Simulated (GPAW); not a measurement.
# BaF2 (Frankdicksonite): dielectric function

What do local fields and a kernel do to the response of BaF2 (Frankdicksonite)?

Calculated with GPAW 26.7.0; PBE and many-body steps on it, plane waves.

## 1. The structure

It takes space group Fm-3m (No. 225, cubic). The conventional cell has a = 6.200 Å, b = 6.200 Å, c = 6.200 Å, α = 90.00°, β = 90.00°, γ = 90.00°. Nearest to Ba lie 8 F at 2.68 Å. Nearest to F lie 4 Ba at 2.68 Å. Farther neighbours and most contacts between anions are not listed.

Coordinates:

```
Ba F
1.0
     0.00000    3.10005    3.10005
     3.10005    0.00000    3.10005
     3.10005    3.10005    0.00000
Ba F
1 2
Cartesian
  0.0000 0.0000 0.0000
  1.5500 1.5500 1.5500
  4.6501 4.6501 4.6501
```

The cell and positions come from the Crystallography Open Database and are kept as given unless a step says otherwise. Spin-orbit coupling is left out unless a step names it.

## 2. Empty states on the mesh, 8×8×8 mesh, 79 bands

This step: GPAW 26.7.0; DFT, PBE, plane waves, PAW.

The sums over transitions need many empty states on a uniform mesh; this step solves for them.

run.py

```python
import json
import numpy as np
from gpaw.mpi import world
from gpaw import GPAW

calc = GPAW('gs.gpw').fixed_density(kpts={'size': (8, 8, 8), 'gamma': True},
    nbands=92,
    convergence={'bands': 79},
    txt='nscf.txt')
calc.write('full.gpw', mode='all')
res = {}
kpts = calc.get_ibz_k_points()
res['kpts'] = kpts
res['eigenvalues'] = [calc.get_eigenvalues(kpt=k) for k in range(len(kpts))]
res['n_electrons'] = calc.get_number_of_electrons()

if world.rank == 0:
    with open('result.json', 'w') as f:
        json.dump(res, f, default=lambda x: x.tolist())
```

Command:

```bash
$ mpirun -n 4 gpaw python run.py
```

Numbers of over 12 decimals in the logs are rounded to 6 here.

Output:

```text
Diagonalizing LCAO Hamiltonian
Converting LCAO to pw mode
convergence criteria:
- Maximum integral of absolute [eigenst]ate change: 4e-08 eV^2 / valence electron
maximum number of iterations: 100

SCF iterations
|iter     |     time |      energy | eigst |  dens |
|iter:   1|  |             | +4.09 |       |
|iter:   2|  |             | +2.89 |       |
|iter:   3|  |             | +1.80 |       |
[...]
|iter:  11|  |             | -6.47 |       |
|iter:  12|  |             | -7.17 |       |
|iter:  13|  |             | -7.67c|       |
SCF steps: 13
  __  _  _
 | _ |_)|_||  |
 |__||  | ||/\| - 26.7.0

Input parameters:
  mode=PW(ecut=600.0),
  convergence={'bands': 79},
  gpts=array([25, 25, 25]),
  kpts=MonkhorstPack(size=(8, 8, 8), gamma=True),
  maxiter=100,
  nbands=92,
  occupations=Occupations(name='fermi-dirac', width=0.001, fixmagmom=False),
  parallel={},
  xc=XC(name='PBE')
# Writing to full.gpw (mode='all')
  [... matrices ...]

timing:  # [seconds]
  Total: 0.052  # ━━━━━━━━━━━━━━━━━━━━━━━━━━━━━━━━━━━━━━━━━━━━━━━━━━━━━━━━━━━
```

The job ended after 36 s (4 MPI ranks of Arm Neoverse V1, shared host; peak memory 0.81 GiB; 2.4 min of CPU time).

Numbers from this step:

| Property | Result |
| --- | --- |
| gap | 6.783 eV |
| k of the valence top | 0.5, 0.25, 0.25 |
| k of the conduction bottom | 0, 0, 0 |
| least direct gap | 6.865 eV |
| k points computed | 29 |
| lowest point of the top converged band, above the valence top | 59.6530 eV |

On this mesh the gap is 6.783 eV.

## 3. RPA response

The response function is computed on a frequency grid, with local fields up to the given cutoff.

This step: linear response, RPA, on PBE, plane waves, PAW.

run.py

```python
import json
import numpy as np
from gpaw.mpi import world
from gpaw.response.df import DielectricFunction

df = DielectricFunction('full.gpw',
    ecut=50,
    nbands=79,
    eta=0.2,
    frequencies={'type': 'nonlinear', 'domega0': 0.05, 'omega2': 10.0},
    intraband=False,
    txt='df.txt')
res = {'optical': {}, 'eels': []}
for d in 'x':
    y0, y = df.get_dielectric_function(direction=d, xc='RPA', filename=None)
    res['optical'][d] = [y0.real, y0.imag, y.real, y.imag]
res['w'] = df.get_frequencies()
for q_c in [[0.125, 0, 0], [0.25, 0, 0], [0.5, 0, 0], [0.75, 0, 0], [1.25, 0, 0]]:
    res['eels'].append(df.get_eels_spectrum(q_c=q_c, xc='RPA', filename=None))

if world.rank == 0:
    with open('result.json', 'w') as f:
        json.dump(res, f, default=lambda x: x.tolist())
```

Command:

```bash
$ mpirun -n 4 gpaw python run.py
```

Output:

```text
Using integrator: PointIntegrator
NonLinearFrequencyDescriptor(from 0.000 to 85.992 eV, 378 points)
Nonperiodic BCs:  [False False False]
Using integrator: PointIntegrator
NonLinearFrequencyDescriptor(from 0.000 to 85.992 eV, 378 points)
Nonperiodic BCs:  [False False False]

Calculating chi0 body with:
    Ground state adapter containing:
    Number of spins: 1
    Number of kpoints: 512
    Number of irreducible kpoints: 29
    Number of completely occupied states: 12
    Number of partially occupied states: 12
    Occupied states memory: 2.861023 M / cpu

    Linear response parametrization:
    q_c: [0.0, 0.0, 0.0]
    Number of frequency points: 378
    Planewave cutoff: 50.0
    Number of bands: 79
    Number of planewaves: 59
    Broadening (eta): 0.2
    comm.size: 4
    kncomm.size: 4
    blockcomm.size: 1

    Memory estimate of potentially large arrays:
        chi0_wGG: 20.077789 M / cpu
Integrating chi0 body.

Symmetries of q_c:
    Direct symmetries (Uq -> q): 48
    Indirect symmetries (TUq -> q): 0
In total 48 allowed symmetries.

  [... matrices ...]
29 groups of equivalent kpoints. 94.3359375% reduction.

Integral kind: spectral function

Calculating chi0 optical extensions with:
    Ground state adapter containing:
    Number of spins: 1
    Number of kpoints: 512
    Number of irreducible kpoints: 29
    Number of completely occupied states: 12
    Number of partially occupied states: 12
    Occupied states memory: 2.861023 M / cpu

    Linear response parametrization:
    Number of frequency points: 378
    Planewave cutoff: 50.0
    Number of bands: 79
    Number of planewaves: 59
    Broadening (eta): 0.2
Integrating chi0 head and wings.

Symmetries of q_c:
    Direct symmetries (Uq -> q): 48
    Indirect symmetries (TUq -> q): 0
In total 48 allowed symmetries.

  [... matrices ...]
29 groups of equivalent kpoints. 94.3359375% reduction.

Integral kind: spectral function wings

Calculating chi0 body with:
    Ground state adapter containing:
    Number of spins: 1
    Number of kpoints: 512
    Number of irreducible kpoints: 29
    Number of completely occupied states: 12
    Number of partially occupied states: 12
    Occupied states memory: 2.861023 M / cpu

    Linear response parametrization:
    q_c: [0.125, 0.0, 0.0]
    Number of frequency points: 378
    Planewave cutoff: 50.0
    Number of bands: 79
    Number of planewaves: 58
    Broadening (eta): 0.2
    comm.size: 4
    kncomm.size: 4
    blockcomm.size: 1

    Memory estimate of potentially large arrays:
        chi0_wGG: 19.402954 M / cpu
Integrating chi0 body.

Symmetries of q_c:
    Direct symmetries (Uq -> q): 6
    Indirect symmetries (TUq -> q): 0
In total 6 allowed symmetries.

  [... matrices ...]
120 groups of equivalent kpoints. 76.5625% reduction.

Integral kind: spectral function

[... 4 further calls ...]
```

Wall time 35 s (4 MPI ranks); peak memory 1.2 GiB.

This step gave:

| Property | Result |
| --- | --- |
| ε at zero frequency | 2.263 |
| the same without local fields | 2.499 |

The static value is 2.26.

The ε₂ has structure finer than the step of the table below, so its rows give means over 1 eV, whole bins alone (the curve runs from 0 to 39.8 eV). Peaks (eV: height): xx, no local fields 9.8: 3.84, 11.8: 2.37, 17.6: 4.31, 19.6: 3.34; xx, local fields 9.8: 3.46, 11.8: 2.13, 19.0: 1.52, 22.8: 2.50.

RPA, broadening 0.2 eV. ε₂ against photon energy; means over each step:

| photon energy (eV) | xx, no local fields | xx, local fields |
| --- | --- | --- |
| 1 | 0.00400 | 0.00340 |
| 2 | 0.00847 | 0.00722 |
| 3 | 0.0141 | 0.0121 |
| 4 | 0.0222 | 0.0191 |
| 5 | 0.0357 | 0.0311 |
| 6 | 0.0683 | 0.0604 |
| 7 | 0.287 | 0.261 |
| 8 | 0.872 | 0.787 |
| 9 | 1.96 | 1.77 |
| 10 | 3.45 | 3.11 |
| 11 | 2.36 | 2.12 |
| 12 | 1.97 | 1.82 |
| 13 | 0.809 | 0.758 |
| 14 | 0.763 | 0.676 |
| 15 | 1.13 | 0.720 |
| 16 | 1.68 | 0.638 |
| 17 | 2.56 | 0.685 |
| 18 | 3.79 | 1.10 |
| 19 | 2.41 | 1.30 |
| 20 | 2.38 | 0.977 |
| 21 | 0.932 | 1.53 |
| 22 | 0.958 | 2.00 |
| 23 | 0.633 | 2.15 |
| 24 | 0.476 | 1.19 |
| 25 | 0.407 | 0.707 |
| 26 | 0.453 | 0.581 |
| 27 | 0.354 | 0.478 |
| 28 | 0.309 | 0.430 |
| 29 | 0.288 | 0.415 |
| 30 | 0.241 | 0.381 |
| 31 | 0.288 | 0.415 |
| 32 | 0.301 | 0.364 |
| 33 | 0.270 | 0.328 |
| 34 | 0.209 | 0.275 |
| 35 | 0.191 | 0.239 |
| 36 | 0.185 | 0.203 |
| 37 | 0.247 | 0.218 |
| 38 | 0.251 | 0.222 |
| 39 | 0.171 | 0.184 |

The loss function, xx has structure finer than the step of the table below, so its rows give means over 2 eV, whole bins alone (the curve runs from 0 to 39.8 eV). Peaks (eV: height): 12.8: 0.927, 19.2: 0.439, 25.0: 1.45.

Optical limit, local fields. The loss function, xx by energy loss; means over each step:

energy loss (eV), loss function, xx and a bar:
```
        2       0.00 
        4       0.00 
        6       0.01 
        8       0.06 #
       10       0.23 #####
       12       0.56 ############
       14       0.39 #########
       16       0.26 ######
       18       0.25 #####
       20       0.33 #######
       22       0.35 #######
       24       0.89 ###################
       26       1.38 ##############################
       28       1.04 #######################
       30       0.80 #################
       32       0.78 #################
       34       0.63 ##############
       36       0.43 #########
       38       0.41 #########
```

The -Im 1/eps(q) has structure finer than the step of the table below, so its rows give means over 2 eV, whole bins alone (the curve runs from 0 to 39.8 eV). Peaks (eV: height): q = 0.219 1/A 12.8: 0.867, 19.2: 0.448, 25.0: 1.37; q = 0.439 1/A 13.0: 0.776, 19.2: 0.455, 27.2: 1.26; q = 0.878 1/A 24.8: 0.873, 27.2: 0.926, 33.0: 0.726, 38.6: 0.627; q = 1.316 1/A 19.0: 0.330, 27.2: 0.625, 35.4: 0.621, 38.6: 0.742; q = 2.194 1/A 18.6: 0.228, 33.6: 0.291, 35.6: 0.350, 38.8: 0.369.

RPA, local fields; q along the first reciprocal vector. Table of -Im 1/eps(q) by energy loss; means over each step:

| energy loss (eV) | q = 0.219 1/A | q = 0.439 1/A | q = 0.878 1/A | q = 1.316 1/A | q = 2.194 1/A |
| --- | --- | --- | --- | --- | --- |
| 2 | 0.00135 | 0.00126 | 9.9e-4 | 7.4e-4 | 3.5e-4 |
| 4 | 0.00322 | 0.00300 | 0.00237 | 0.00175 | 8.0e-4 |
| 6 | 0.00874 | 0.00768 | 0.00600 | 0.00444 | 0.00179 |
| 8 | 0.0616 | 0.0619 | 0.0593 | 0.0450 | 0.0150 |
| 10 | 0.220 | 0.201 | 0.157 | 0.130 | 0.0582 |
| 12 | 0.537 | 0.470 | 0.283 | 0.167 | 0.0546 |
| 14 | 0.382 | 0.355 | 0.254 | 0.163 | 0.0743 |
| 16 | 0.262 | 0.255 | 0.218 | 0.168 | 0.0961 |
| 18 | 0.253 | 0.251 | 0.239 | 0.232 | 0.167 |
| 20 | 0.324 | 0.320 | 0.291 | 0.217 | 0.140 |
| 22 | 0.347 | 0.347 | 0.311 | 0.217 | 0.127 |
| 24 | 0.870 | 0.814 | 0.621 | 0.379 | 0.155 |
| 26 | 1.31 | 1.15 | 0.795 | 0.507 | 0.201 |
| 28 | 1.05 | 1.02 | 0.814 | 0.549 | 0.193 |
| 30 | 0.799 | 0.795 | 0.703 | 0.541 | 0.229 |
| 32 | 0.771 | 0.751 | 0.658 | 0.541 | 0.256 |
| 34 | 0.638 | 0.653 | 0.640 | 0.565 | 0.270 |
| 36 | 0.443 | 0.479 | 0.536 | 0.535 | 0.324 |
| 38 | 0.412 | 0.434 | 0.558 | 0.610 | 0.348 |

## 4. ALDA response

This step: linear response, ALDA, on PBE, plane waves, PAW.

Changes to run.py since step 3:

```diff
@@ -14,7 +14,7 @@
 for d in 'x':
-    y0, y = df.get_dielectric_function(direction=d, xc='RPA', filename=None)
+    y0, y = df.get_dielectric_function(direction=d, xc='ALDA', filename=None)
     res['optical'][d] = [y0.real, y0.imag, y.real, y.imag]
 res['w'] = df.get_frequencies()
-for q_c in [[0.125, 0, 0], [0.25, 0, 0], [0.5, 0, 0], [0.75, 0, 0], [1.25, 0, 0]]:
-    res['eels'].append(df.get_eels_spectrum(q_c=q_c, xc='RPA', filename=None))
+for q_c in [[0.5, 0, 0]]:
+    res['eels'].append(df.get_eels_spectrum(q_c=q_c, xc='ALDA', filename=None))
```

Command:

```bash
$ mpirun -n 4 gpaw python run.py
```

Output:

```text
Using integrator: PointIntegrator
NonLinearFrequencyDescriptor(from 0.000 to 85.992 eV, 378 points)
Nonperiodic BCs:  [False False False]
Using integrator: PointIntegrator
NonLinearFrequencyDescriptor(from 0.000 to 85.992 eV, 378 points)
Nonperiodic BCs:  [False False False]

Calculating chi0 body with:
    Ground state adapter containing:
    Number of spins: 1
    Number of kpoints: 512
    Number of irreducible kpoints: 29
    Number of completely occupied states: 12
    Number of partially occupied states: 12
    Occupied states memory: 2.861023 M / cpu

    Linear response parametrization:
    q_c: [0.0, 0.0, 0.0]
    Number of frequency points: 378
    Planewave cutoff: 50.0
    Number of bands: 79
    Number of planewaves: 59
    Broadening (eta): 0.2
    comm.size: 4
    kncomm.size: 4
    blockcomm.size: 1

    Memory estimate of potentially large arrays:
        chi0_wGG: 20.077789 M / cpu
Integrating chi0 body.

Symmetries of q_c:
    Direct symmetries (Uq -> q): 48
    Indirect symmetries (TUq -> q): 0
In total 48 allowed symmetries.

  [... matrices ...]
29 groups of equivalent kpoints. 94.3359375% reduction.

Integral kind: spectral function

Calculating chi0 optical extensions with:
    Ground state adapter containing:
    Number of spins: 1
    Number of kpoints: 512
    Number of irreducible kpoints: 29
    Number of completely occupied states: 12
    Number of partially occupied states: 12
    Occupied states memory: 2.861023 M / cpu

    Linear response parametrization:
    Number of frequency points: 378
    Planewave cutoff: 50.0
    Number of bands: 79
    Number of planewaves: 59
    Broadening (eta): 0.2
Integrating chi0 head and wings.

Symmetries of q_c:
    Direct symmetries (Uq -> q): 48
    Indirect symmetries (TUq -> q): 0
[...]
In total: 1.000000 of the surface norm square could be covered on average

    RSHE of atom 2
      (l,m)   max weight  avg weight  included
[...]
[... further lines of this kind ...]
      In total: 1.000000 of the surface norm square is covered on average
      In total: 1.000000 of the surface norm square could be covered on average

  [... matrices ...]

Calculating chi0 body with:
    Ground state adapter containing:
    Number of spins: 1
    Number of kpoints: 512
    Number of irreducible kpoints: 29
    Number of completely occupied states: 12
    Number of partially occupied states: 12
    Occupied states memory: 2.861023 M / cpu

    Linear response parametrization:
    q_c: [0.5, 0.0, 0.0]
    Number of frequency points: 378
    Planewave cutoff: 50.0
    Number of bands: 79
    Number of planewaves: 52
    Broadening (eta): 0.2
    comm.size: 4
    kncomm.size: 4
    blockcomm.size: 1

    Memory estimate of potentially large arrays:
        chi0_wGG: 15.59619140625 M / cpu
Integrating chi0 body.

Symmetries of q_c:
    Direct symmetries (Uq -> q): 12
    Indirect symmetries (TUq -> q): 0
In total 12 allowed symmetries.

  [... matrices ...]
65 groups of equivalent kpoints. 87.3046875% reduction.

Integral kind: spectral function

Calculating ALDA kernel
Calculating f(G)
    Calculating PAW corrections

    RSHE of atom 0
      (l,m)   max weight  avg weight  included
[...]
(4,-2)  0.00000000  0.00000000  yes
      (4,-1)  0.00000000  0.00000000  yes
      In total: 1.000000 of the surface norm square is covered on average
      In total: 1.000000 of the surface norm square could be covered on average

    RSHE of atom 1
      (l,m)   max weight  avg weight  included
[... further lines of this kind ...]
      In total: 1.000000 of the surface norm square is covered on average
      In total: 1.000000 of the surface norm square could be covered on average

    RSHE of atom 2
      (l,m)   max weight  avg weight  included
      In total: 1.000000 of the surface norm square is covered on average
      In total: 1.000000 of the surface norm square could be covered on average
```

The job ended after 12 s (4 MPI ranks; peak memory 1.2 GiB).

Numbers from this step:

```
ε at zero frequency           : 2.323
the same without local fields : 2.499
```

The static value is 2.32.

## 5. RPA response, local-field cutoff (8×8×8 mesh, 79 bands, screening to 15 eV, broadening 0.2 eV)

This step: linear response, RPA, on PBE, plane waves, PAW.

Changes to run.py since step 4:

```diff
@@ -6,3 +6,3 @@
 df = DielectricFunction('full.gpw',
-    ecut=50,
+    ecut=15,
     nbands=79,
@@ -14,3 +14,3 @@
 for d in 'x':
-    y0, y = df.get_dielectric_function(direction=d, xc='ALDA', filename=None)
+    y0, y = df.get_dielectric_function(direction=d, xc='RPA', filename=None)
     res['optical'][d] = [y0.real, y0.imag, y.real, y.imag]
@@ -18,3 +18,3 @@
 for q_c in [[0.5, 0, 0]]:
-    res['eels'].append(df.get_eels_spectrum(q_c=q_c, xc='ALDA', filename=None))
+    res['eels'].append(df.get_eels_spectrum(q_c=q_c, xc='RPA', filename=None))
```

Command:

```bash
$ mpirun -n 4 gpaw python run.py
```

Output:

```text
Using integrator: PointIntegrator
NonLinearFrequencyDescriptor(from 0.000 to 85.992 eV, 378 points)
Nonperiodic BCs:  [False False False]
Using integrator: PointIntegrator
NonLinearFrequencyDescriptor(from 0.000 to 85.992 eV, 378 points)
Nonperiodic BCs:  [False False False]

Calculating chi0 body with:
    Ground state adapter containing:
    Number of spins: 1
    Number of kpoints: 512
    Number of irreducible kpoints: 29
    Number of completely occupied states: 12
    Number of partially occupied states: 12
    Occupied states memory: 2.861023 M / cpu

    Linear response parametrization:
    q_c: [0.0, 0.0, 0.0]
    Number of frequency points: 378
    Planewave cutoff: 15.0
    Number of bands: 79
    Number of planewaves: 9
    Broadening (eta): 0.2
    comm.size: 4
    kncomm.size: 4
    blockcomm.size: 1

    Memory estimate of potentially large arrays:
        chi0_wGG: 0.467194 M / cpu
Integrating chi0 body.

Symmetries of q_c:
    Direct symmetries (Uq -> q): 48
    Indirect symmetries (TUq -> q): 0
In total 48 allowed symmetries.

  [... matrices ...]
29 groups of equivalent kpoints. 94.3359375% reduction.

Integral kind: spectral function

Calculating chi0 optical extensions with:
    Ground state adapter containing:
    Number of spins: 1
    Number of kpoints: 512
    Number of irreducible kpoints: 29
    Number of completely occupied states: 12
    Number of partially occupied states: 12
    Occupied states memory: 2.861023 M / cpu

    Linear response parametrization:
    Number of frequency points: 378
    Planewave cutoff: 15.0
    Number of bands: 79
    Number of planewaves: 9
    Broadening (eta): 0.2
Integrating chi0 head and wings.

Symmetries of q_c:
    Direct symmetries (Uq -> q): 48
    Indirect symmetries (TUq -> q): 0
In total 48 allowed symmetries.

  [... matrices ...]
29 groups of equivalent kpoints. 94.3359375% reduction.

Integral kind: spectral function wings

Calculating chi0 body with:
    Ground state adapter containing:
    Number of spins: 1
    Number of kpoints: 512
    Number of irreducible kpoints: 29
    Number of completely occupied states: 12
    Number of partially occupied states: 12
    Occupied states memory: 2.861023 M / cpu

    Linear response parametrization:
    q_c: [0.5, 0.0, 0.0]
    Number of frequency points: 378
    Planewave cutoff: 15.0
    Number of bands: 79
    Number of planewaves: 8
    Broadening (eta): 0.2
    comm.size: 4
    kncomm.size: 4
    blockcomm.size: 1

    Memory estimate of potentially large arrays:
        chi0_wGG: 0.369140625 M / cpu
Integrating chi0 body.

Symmetries of q_c:
    Direct symmetries (Uq -> q): 12
    Indirect symmetries (TUq -> q): 0
In total 12 allowed symmetries.

  [... matrices ...]
65 groups of equivalent kpoints. 87.3046875% reduction.

Integral kind: spectral function
```

Wall time 10 s (4 MPI ranks); peak memory 1.1 GiB; 41 s of CPU time.

Numbers from this step:

- ε at zero frequency: 2.345
- the same without local fields: 2.499

The static value is 2.35.

(Continued in part 2 of 2.)

[Paths, hosts, dates, memory and timing lines, banners, echoed tables and standing remarks are left out of the program output.]

[Logs are printed without paths, hosts, clocks, repeated set-up lines and the standing remarks that a program may print on its own settings, such as how far it seeks lower states.]

[Runs of the session that timed out or met a known fault of the program may be left out.]

[Hosts, paths, dates, database ids (printed as entryN), source tags and the programs' standing remarks are cut or masked in the printed files.]
